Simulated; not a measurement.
# The substitutional impurity Lu_B in BP (F-43m) at charge +1, part 2 of 2

How does the lattice of BP (F-43m) respond to Lu_B at charge +1, and which states lie at the filling edge? The model is a cell of 54 host atoms with 1 B taken out and 1 Lu put in.

Plane-wave PAW DFT, r2SCAN; relaxation and single points of a defect supercell at fixed charge in a uniform background.

So far: Starting point; Geometry, r2SCAN.

### Step 3. Single point

Level of this step: plane-wave PAW DFT, r2SCAN; single point of a charged defect supercell on the structure relaxed with r2SCAN; PAW set soft_1.

This run also reports how far each state near the gap is spread, and the spin density at the nuclei.

qp1_M1.point/input.yaml

```yaml
crystal:
  checkpoint: "../qp1_M1.relax.run"
  host: checkpoint
total_charge: 1
basis:
  ecutwfc: 500
  xc_grid: 2
hamiltonian:
  xc: r2scan
  pseudopotentials: { kind: paw, paw: { folder: soft_1 } }
kpoints:
  mp_grid: { grid: [2, 2, 2], shift: [0.5, 0.5, 0.5] }
magnetization:
  spin_polarized: true
  initial_magnetization: 1
  spin_locking: { lock_magnetization: hard }
scf:
  occupations: { method: fixed }
  max_iter: 60
output:
  forces: true
  eigenvalues: true
  charged_corrections:
    epsilon: 9.31
    static_epsilon: 9.42
    defect_position: [0.666667, 0.333333, 0.666667]
  eigenstates: { localisation: true }
  populations: true
  efg: {}
checkpoint:
  read: "../qp1_M1.relax.run"
  write: "../qp1_M1.point.run"
  compress: false
  write_wavefunctions: false
  write_every: 100000
```

Started as:

```console
dft run input.yaml --threads 4 --pin off --max-ram 7536MiB --backend cpu --events-out ev --progress --plain --runs-dir out
```

Numbers of over 12 decimals in the logs are rounded to 6 here.

The log of the run:

```text
[...]
crystal.checkpoint: the structure is that of <dir>, a `relax` run, at its step 14: its result, under r2scan at a charge of 1 e; 54 atoms read, 0 with a starting moment; crystal.structure_sha256 for this input is
Lu: projections on atomic orbitals take those of the free atom [Kr 4d10] 4f14 5s2 5p6 5d1 6s2, of charge +0.00 (hamiltonian.pseudopotentials.projection_atoms); the dataset's partial waves leave at most 4.6e-5 of an orbital's norm unspanned inside its sphere
Lu: output.efg is read without spin–orbit coupling, which moves field gradients at and beside such atoms by some per cent and up to a factor of two; PAW files take it under magnetization.noncollinear and magnetization.spin_orbit
[...]
Crystal: 54 atoms, lattice volume = 630.129 Å³
Basis set: ecut = 500 eV, 16049 PW (Γ), exchange–correlation on 144×144×144 points (8 copies of the dense FFT grid, shifted against one another)
Bands: 173, of which v1, the nominal top of the filled ones, is band 119 counted from 1 (118 counted from 0)
Symmetry: 1 space group operations
[...]
k-points: 4 of 8 (time reversal used)
[...]
Stability of the state it starts from, as read at its close in the collinear treatment: not read, because the mixer in use, unlike msr1, does not test its closes by its own steps (another_mixer); its run was given moments
Starting moments: Σ|m| = 1 μB on 54 of 54 sites; this step starts from the density that it was given
[...]
SCF iter   1: F=—  HF=-39343.261251 eV  |F-HF|=—  |Δ(HF+E_count)|=         —  Δρ=4.94e-7 (↑4.64e-7 ↓4.94e-7)  dr2=4.48e-9  dr2_τ=2.76e-11  dr2_m=3.06e-11  M=1.000 μB ∫|m|=1.104 μB  β_m=1.20  ethr=6.00e-12  ⟨swp⟩=3.5  Hψ=3269  notcnv=0
[...]
SCF iter   2: F=-39343.261251 eV  HF=-39343.261251 eV  |F-HF|=1.30e-9  |Δ(HF+E_count)|=   1.40e-9  Δρ=3.90e-7 (↑3.77e-7 ↓3.90e-7)  dr2=2.66e-9  dr2_τ=1.64e-11  dr2_m=4.95e-12  M=1.000 μB ∫|m|=1.104 μB  ethr=1.89e-12  ⟨swp⟩=2.8  Hψ=2380  notcnv=0
SCF 1 converged in 2 iterations: F = -39343.261251 eV  dr2 = 2.66e-9
[...]
this state was not tested for a lower state beside it, because the mixer in use, unlike msr1, does not test its closes by its own steps (another_mixer; see scf.mixing.algorithm and scf.lower_state_search)
SCF converged after 2 iterations
Magnetization: 1.0000 μB (119.0000 up, 118.0000 down)
Absolute magnetization: 1.1081 μB (∫|ρ↑−ρ↓|, with the PAW one-centre terms)
[...]
Per-site moments (μB) at R_I (Å): [(0.000265065, 0.805651), (0.019374, 0.792481), (0.000819261, 0.808409), [... 51 left out ...]
Free energy (F): -39343.261251 eV
[...]
Internal energy: -39343.261251 eV  (E = F + TS)
E sigma→0 (E₀):  -39343.261251 eV
Fermi energy:    10.104612 (↑ 10.104612, ↓ 10.000415) eV
[...]
--- Forces (eV/Å), atoms counted from 1 ---
  atom   1  B      0.00178509     0.00017811    -0.00005995
  atom   2  P      0.00133578     0.00098907     0.00049832
  [... 6 atoms left out ...]
  atom   9  B      0.00011598     0.00160635    -0.00042550
  [... 12 atoms left out ...]
  atom  22  P     -0.00103740    -0.00251403    -0.00163010
  [... 1 atom left out ...]
  atom  24  P     -0.00134520     0.00141843     0.00084921
  [... 3 atoms left out ...]
  atom  28  P     -0.00010347    -0.00054508     0.00111945
  atom  29  B      0.00161209    -0.00025356    -0.00050265
  [... 10 atoms left out ...]
  atom  40  P      0.00013767    -0.00162855    -0.00045578
  atom  41  B      0.00012359     0.00083588    -0.00037200
  [... 3 atoms left out ...]
  atom  45  B     -0.00155469    -0.00122252     0.00149917
  [... 1 atom left out ...]
  atom  47  Lu     0.00027388     0.00117167     0.00199588
  [... 3 atoms left out ...]
  atom  51  B      0.00011927    -0.00053619     0.00095947
  [... 3 atoms left out ...]
  max |Σ_I F_I| component: 4.61e-3 eV/Å
--- PAW observables at the nuclei: V_zz in 10²¹ V/m², potentials from the cell's mean, atoms counted from 1 ---
  [... 16 lines on atoms farther from the defect left out ...]
  atom   9  B  V_zz =    +0.304467   η = 0.7073   by run symmetry: allowed
            electrostatic potential = -326.516314 V   contact ρ = 485.172393 e/Å³   contact ρ_s (e/Å³): all electrons +0.010724, valence +0.028407
  [... 24 lines on atoms farther from the defect left out ...]
  atom  22  P  V_zz =    -5.959894   η = 0.0376   by run symmetry: allowed
[...]
atom  24  P  V_zz =    -7.500485   η = 0.4997   by run symmetry: allowed
[...]
atom  28  P  V_zz =    -6.525181   η = 0.5624   by run symmetry: allowed
[...]
atom  29  B  V_zz =    -0.136290   η = 0.6212   by run symmetry: allowed
[...]
atom  40  P  V_zz =    -6.508337   η = 0.5619   by run symmetry: allowed
[...]
atom  41  B  V_zz =    -0.136682   η = 0.6194   by run symmetry: allowed
[...]
atom  45  B  V_zz =    -0.162457   η = 0.7045   by run symmetry: allowed
[...]
atom  47  Lu V_zz =    +5.828603   η = 0.1629   by run symmetry: allowed
[...]
atom  51  B  V_zz =    +0.302997   η = 0.7114   by run symmetry: allowed
[...]
--- Charged-cell corrections in eV (Makov–Payne, q = +1.000 e, ε = 9.310 of the electrons, 9.420 with the ions) ---
[...]
E_corr1          = +0.260537  (monopole, q²α_M/2εL)
  F Makov-Payne    = n/a  (the rows are of the electrons' constant alone; dft place-levels tells what screens the charge)
[...]
--- Band table (eV; the first three rows and the last of 8) ---
[...]
[... further k-points left out ...]
--- Löwdin populations: 54 sites ---
  site symbol       q [e]    m [muB]
     0      B      3.6303    -0.0002
     1      P      4.2308     0.0279
  [... 6 atoms left out ...]
     8      B      3.6393     0.0263
  [... 12 atoms left out ...]
    21      P      4.6044     0.0010
  [... 1 atom left out ...]
    23      P      4.4913     0.0970
  [... 3 atoms left out ...]
    27      P      4.4739     0.1506
    28      B      3.6234     0.0150
  [... 10 atoms left out ...]
    39      P      4.4736     0.1521
    40      B      3.6235     0.0150
  [... 3 atoms left out ...]
    44      B      3.6250     0.0133
  [... 1 atom left out ...]
    46     Lu     24.6639     0.1483
  [... 3 atoms left out ...]
    50      B      3.6395     0.0261
  [... 3 atoms left out ...]
  spilling = 0.007827 (of n_electrons = 237.000000)
```

The job ended after 59 s (4 threads of Arm Neoverse V1, shared host; peak memory 3.2 GiB).

From eigenstates.tsv, first k-point; energies on the run's zero. The participation number counts the atoms that a state is spread over, of 54; bands count from 0.

| spin | band | energy (eV) | occupation | participation | largest share on | share |
| --- | --- | --- | --- | --- | --- | --- |
| down | 112 | 8.405 | 1.00 | 43.7 | B45 | 0.05 |
| down | 113 | 8.419 | 1.00 | 39.8 | P22 | 0.05 |
| down | 114 | 9.075 | 1.00 | 37.8 | P24 | 0.06 |
| down | 115 | 9.123 | 1.00 | 38.4 | P40 | 0.05 |
| down | 116 | 9.166 | 1.00 | 16.2 | P22 | 0.18 |
| down | 117 | 10.000 | 1.00 | 23.6 | P24 | 0.12 |
| down | 118 | 10.105 | 0.00 | 21.9 | Lu47 | 0.11 |
| down | 119 | 11.534 | 0.00 | 42.6 | P44 | 0.04 |
| down | 120 | 11.556 | 0.00 | 44.3 | P24 | 0.04 |
| down | 121 | 11.720 | 0.00 | 51.3 | P50 | 0.03 |
| down | 122 | 11.954 | 0.00 | 45.2 | P46 | 0.04 |
| up | 113 | 8.400 | 1.00 | 38.6 | P22 | 0.06 |
| up | 114 | 9.006 | 1.00 | 37.2 | P24 | 0.06 |
| up | 115 | 9.033 | 1.00 | 35.8 | P40 | 0.06 |
| up | 116 | 9.098 | 1.00 | 16.7 | P22 | 0.18 |
| up | 117 | 9.859 | 1.00 | 28.2 | P24 | 0.11 |
| up | 118 | 9.880 | 1.00 | 28.2 | Lu47 | 0.09 |
| up | 119 | 11.492 | 0.00 | 41.2 | P40 | 0.04 |
| up | 120 | 11.526 | 0.00 | 43.6 | P24 | 0.04 |
| up | 121 | 11.696 | 0.00 | 51.4 | P50 | 0.03 |
| up | 122 | 11.922 | 0.00 | 46.4 | B11 | 0.03 |
| up | 123 | 11.934 | 0.00 | 45.5 | P46 | 0.04 |

Under r2SCAN at the first k-point of a 2×2×2 shifted mesh, the highest filled state is spin down, spread over 24 of 54 atoms, and the lowest empty one, 0.10 eV above it, is spin down, spread over 22 of 54 atoms.

Valence electrons by atom (Löwdin), nearest atoms first, with the excess over far atoms of the same element, which can also hold differences between inequivalent host sites (the log counts sites from 0):

| atom | distance from the centre (Å) | electrons | excess |
| --- | --- | --- | --- |
| Lu47 | 0.88 | 24.664 | - |
| P22 | 1.84 | 4.604 | 0.344 |
| P24 | 2.45 | 4.491 | 0.231 |
| P28 | 2.49 | 4.474 | 0.214 |
| P40 | 2.51 | 4.474 | 0.214 |
| B29 | 3.16 | 3.623 | -0.002 |
| B45 | 3.16 | 3.625 | -0.001 |
| B41 | 3.17 | 3.623 | -0.002 |

The largest moments in the atoms' spheres: Lu47 0.07, P40 0.05, P28 0.05, P24 0.04, B35 0.03, B5 0.03 μB.

Isotropic hyperfine couplings from the contact spin densities (Fermi contact term with core polarisation, no dipolar part), the largest:

| atom | isotope | distance from the centre (Å) | contact spin density (e/Å³) | A (MHz) |
| --- | --- | --- | --- | --- |
| P40 | 31P | 2.51 | 0.461 | 123.7 |
| P28 | 31P | 2.49 | 0.453 | 121.5 |
| P24 | 31P | 2.45 | 0.237 | 63.5 |
| P32 | 31P | 4.93 | 0.132 | 35.4 |
| P2 | 31P | 4.94 | 0.130 | 34.8 |
| Lu47 | 175Lu | 0.88 | 0.433 | 32.8 |
| B35 | 11B | 3.27 | 0.0581 | 12.3 |
| B5 | 11B | 3.29 | 0.0575 | 12.2 |
| P4 | 31P | 4.88 | 0.0440 | 11.8 |
| P22 | 31P | 1.84 | -0.0434 | -11.6 |

From the caveats of place-levels on the r2SCAN run of this state at a 2×2×2 shifted mesh, each cut to its opening words:

- charge +1 (1 μB): it parts from the run at its places by a charge that spreads by about 2 Å along one vector (1.4 Å or more is wide), by its potential at epsilon 9.31, taken for [...]
- charge +1 (1 μB): flagged: stability check not made

### Step 4. Results

```
charge                                                                 : +1
total moment                                                           : 1.00 μB, locked in the input
energy gained in the first finished relaxation of this state as set up : 12.83 eV, from the randomly displaced start
largest displacement from the ideal sites                              : 0.87 Å
neighbours of Lu47                                                     : P 2.38, P 2.38, P 2.38, B 2.61, B 2.61, B 2.63 Å
move of Lu47 off its site                                              : 0.87 Å
highest filled state at the first k-point                              : spin down, spread over 24 of 54 atoms
lowest empty state at the first k-point                                : 0.10 eV above it, spin down, spread over 22 of 54 atoms
```

What this shows: At charge +1 the cell relaxes by 12.83 eV from its start (a figure that depends in part on that start) in its first finished relaxation; after the last one (r2SCAN) atoms stand up to 0.87 Å from the ideal sites; at the first k-point the highest filled state is spread over 24 of 54 atoms and the lowest empty one lies 0.10 eV above it. place-levels (r2SCAN) holds charge +1 at 1 μB, and puts (+1/0) at 0.28 eV above the valence top, with a gap of 1.41 eV. The energy fell by 12.830 eV from the randomly displaced start; against the sites as typed, Lu47 ends farthest off, by 0.87 Å, once the mean shift is taken out. Lu47 ends 0.88 Å from where it was put, so the defect's name tells the start alone. Against a neutral run at the same places, place-levels reads the difference in charge as wide (2.01 Å where it is widest against the cell, wide from 1.36 Å); the carrier so read can be that of either run. Under r2SCAN the spin or a carrier reads as spread out; as far as it is, those hyperfine couplings shrink as the cell grows and aren't those of a centre alone. Keep in mind: r2SCAN makes the gap too small and tends to spread out bound carriers; spin–orbit coupling, which can matter with heavy atoms, is left out.

[Logs are printed without paths, hosts, clocks, repeated set-up lines and the standing remarks that a program may print on its own settings, such as how far it seeks lower states.]

[Hosts, paths, dates, database ids (printed as entryN), source tags and the programs' standing remarks are cut or masked in the printed files.]

[A defect's name tells the site on which it was built; relaxed atoms can leave that site.]

[For some hosts the program warned that the k-mesh of the response run may be too coarse for force constants and the static dielectric constant; such warnings are not shown here.]
